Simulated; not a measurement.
## CuBiSeO (P4/nmm): the HSE06 gap against the k mesh of the hybrid

Wanted: the cheapest k mesh of the hybrid that holds the HSE06 gap of CuBiSeO (P4/nmm).

Calculated with an electronic-structure code; DFT, HSE06, plane waves, PAW; PAW set soft_1.

Report form: the programs' logs are mostly left out.

### 1. The structure

It takes space group P4/nmm (No. 129, tetragonal). Conventional cell: a = 3.922 Å, b = 3.922 Å, c = 8.913 Å, α = 90.00°, β = 90.00°, γ = 90.00°. Cu has 4 Se at 2.50 Å and 4 Cu at 2.77 Å nearest. Nearest to Bi lie 4 O at 2.32 Å and 4 Se at 3.24 Å. Nearest to Se lie 4 Cu at 2.50 Å and 4 Bi at 3.24 Å. O has 4 Bi at 2.32 Å nearest. Farther neighbours and most contacts between anions are not listed.

Geometry: measured lattice cell, ions relaxed with r2SCAN; the structure entry is the Materials Project's. The runs that relaxed it are not among those shown. Spin-orbit coupling is left out unless a step names it.

### 2. k mesh of the hybrid: 2×2×2

File input.yaml:

```yaml
crystal:
  lattice:
    - [3.9221, 0.0, 0.0]
    - [0.0, 3.9221, 0.0]
    - [0.0, 0.0, 8.9133]
  atoms:
    - { symbol: Cu, position: [0.0, 0.0, 0.5] }
    - { symbol: Cu, position: [0.5, 0.5, 0.5] }
    - { symbol: Bi, position: [0.0, 0.5, 0.8600640231] }
    - { symbol: Bi, position: [0.5, 0.0, 0.1399359769] }
    - { symbol: Se, position: [0.5, 0.0, 0.6731283809] }
    - { symbol: Se, position: [0.0, 0.5, 0.3268716191] }
    - { symbol: O, position: [0.5, 0.5, 0.0] }
    - { symbol: O, position: [0.0, 0.0, 0.0] }
kpoints:
  mp_grid: { grid: [2, 2, 2] }
  band_path:
    path:
      - [0.0, 0.0, 0.0]
      - [0.0, 0.5, 0.0]
      - [0.5, 0.5, 0.0]
      - [0.0, 0.0, 0.5]
      - [0.0, 0.5, 0.5]
      - [0.5, 0.5, 0.5]
      - [0.1666666667, 0.1666666667, 0.0]
    npoints: 1
hamiltonian:
  xc: hse06
  pseudopotentials: { kind: paw, paw: { folder: soft_1 } }
scf:
  occupations: { method: fixed }
  n_extra_bands: 6
output:
  eigenvalues: true
  write_density: true
  write_potential: true
  elf: true
  volumetric_format: npy
```

Command:

```
$ dft run input.yaml --threads 3 --pin off --max-ram 92160MiB --backend cuda --events-out ev --progress --plain --runs-dir out --devices 1 --max-vram 13GiB
```

It took 37 s on 1 × NVIDIA H100 80GB HBM3 (shared by 6 runs) with 3 threads of AMD EPYC 7R13 (Zen 3), shared host; peak memory 1.2 GiB; 26 s of CPU time.

This step gave:

| Item | Value |
| --- | --- |
| gap | 1.087 eV |
| valence top at | k = (0.167, 0.167, 0.000) |
| conduction bottom at | Z |
| least direct gap | 1.240 eV |
| exact-exchange fraction | 0.25 |

The gap is indirect, with the least direct gap 0.15 eV higher.

### 3. k mesh of the hybrid: 4×4×2

input.yaml: that of step 2 with these lines changed.

```diff
@@ -15,3 +15,3 @@
 kpoints:
-  mp_grid: { grid: [2, 2, 2] }
+  mp_grid: { grid: [4, 4, 2] }
   band_path:
@@ -34,5 +34 @@
   eigenvalues: true
-  write_density: true
-  write_potential: true
-  elf: true
-  volumetric_format: npy
```

Elapsed: 33 s, on 1 × NVIDIA H100 80GB HBM3 (shared by 6 runs) with 3 threads; peak memory 1.4 GiB.

This step gave:

| Property | Result |
| --- | --- |
| gap | 1.124 eV |
| valence top at | k = (0.167, 0.167, 0.000) |
| conduction bottom at | Γ |
| least direct gap | 1.251 eV |

The gap is 1.124 eV, +0.037 eV from the run before at this level.

### 4. k mesh of the hybrid: 6×6×2

input.yaml: that of step 3 with these lines changed.

```diff
@@ -15,3 +15,3 @@
 kpoints:
-  mp_grid: { grid: [4, 4, 2] }
+  mp_grid: { grid: [6, 6, 2] }
   band_path:
```

The job ended after 55 s (1 × NVIDIA H100 80GB HBM3 (shared by 6 runs) with 3 threads; peak memory 1.7 GiB).

This step gave:

```
gap                  : 1.131 eV
valence top at       : k = (0.167, 0.167, 0.000)
conduction bottom at : Γ
least direct gap     : 1.250 eV
```

The gap is 1.131 eV, +0.007 eV from the run before at this level.

### 5. The series

Differences are against the last row; a negative gap means that bands overlap, and a run with a band path holds that path's time. Times are wall times on 1 × NVIDIA H100 80GB HBM3 (shared by 6 runs) with 3 threads of AMD EPYC 7R13 (Zen 3), shared host, good to a factor of about two.

```
k mesh of the hybrid  gap (eV)  direct gap (eV)  gap error (eV)  energy error (meV/atom)  irreducible k  time
               2×2×2     1.087            1.240          −0.044                   +113.6              6  37 s
               4×4×2     1.124            1.251          −0.007                     +5.7             12  33 s
               6×6×2     1.131            1.250          +0.000                     +0.0             20  55 s
```

### 6. Summary of results

- 2×2×2: 1.087 eV
- 4×4×2: 1.124 eV
- 6×6×2: 1.131 eV

What this shows: The gap holds to 0.02 eV from 4×4×2 on. At 2×2×2 the gap is off by −0.044 eV and the energy by +114 meV/atom. The gap is read over the mesh and added points near the edges, so meshes differ mainly through the density and, for a hybrid, the exchange operator. The runs have no spin polarisation. For a closed low-spin shell that is the natural state; where a d or f shell is open it is a constraint, and the gap is then not the crystal's own.

[Paths, hosts, dates, memory and timing lines, banners, echoed tables and standing remarks are left out of the program output.]

[Logs are printed without paths, hosts, clocks, repeated set-up lines and the standing remarks that a program may print on its own settings, such as how far it seeks lower states.]

[Runs of the session that timed out or met a known fault of the program may be left out.]

[Cells called generated may have been cut or substituted from an entry of the Crystallography Open Database or the Materials Project.]

[Hosts, paths, dates, database ids (printed as entryN), source tags and the programs' standing remarks are cut or masked in the printed files.]
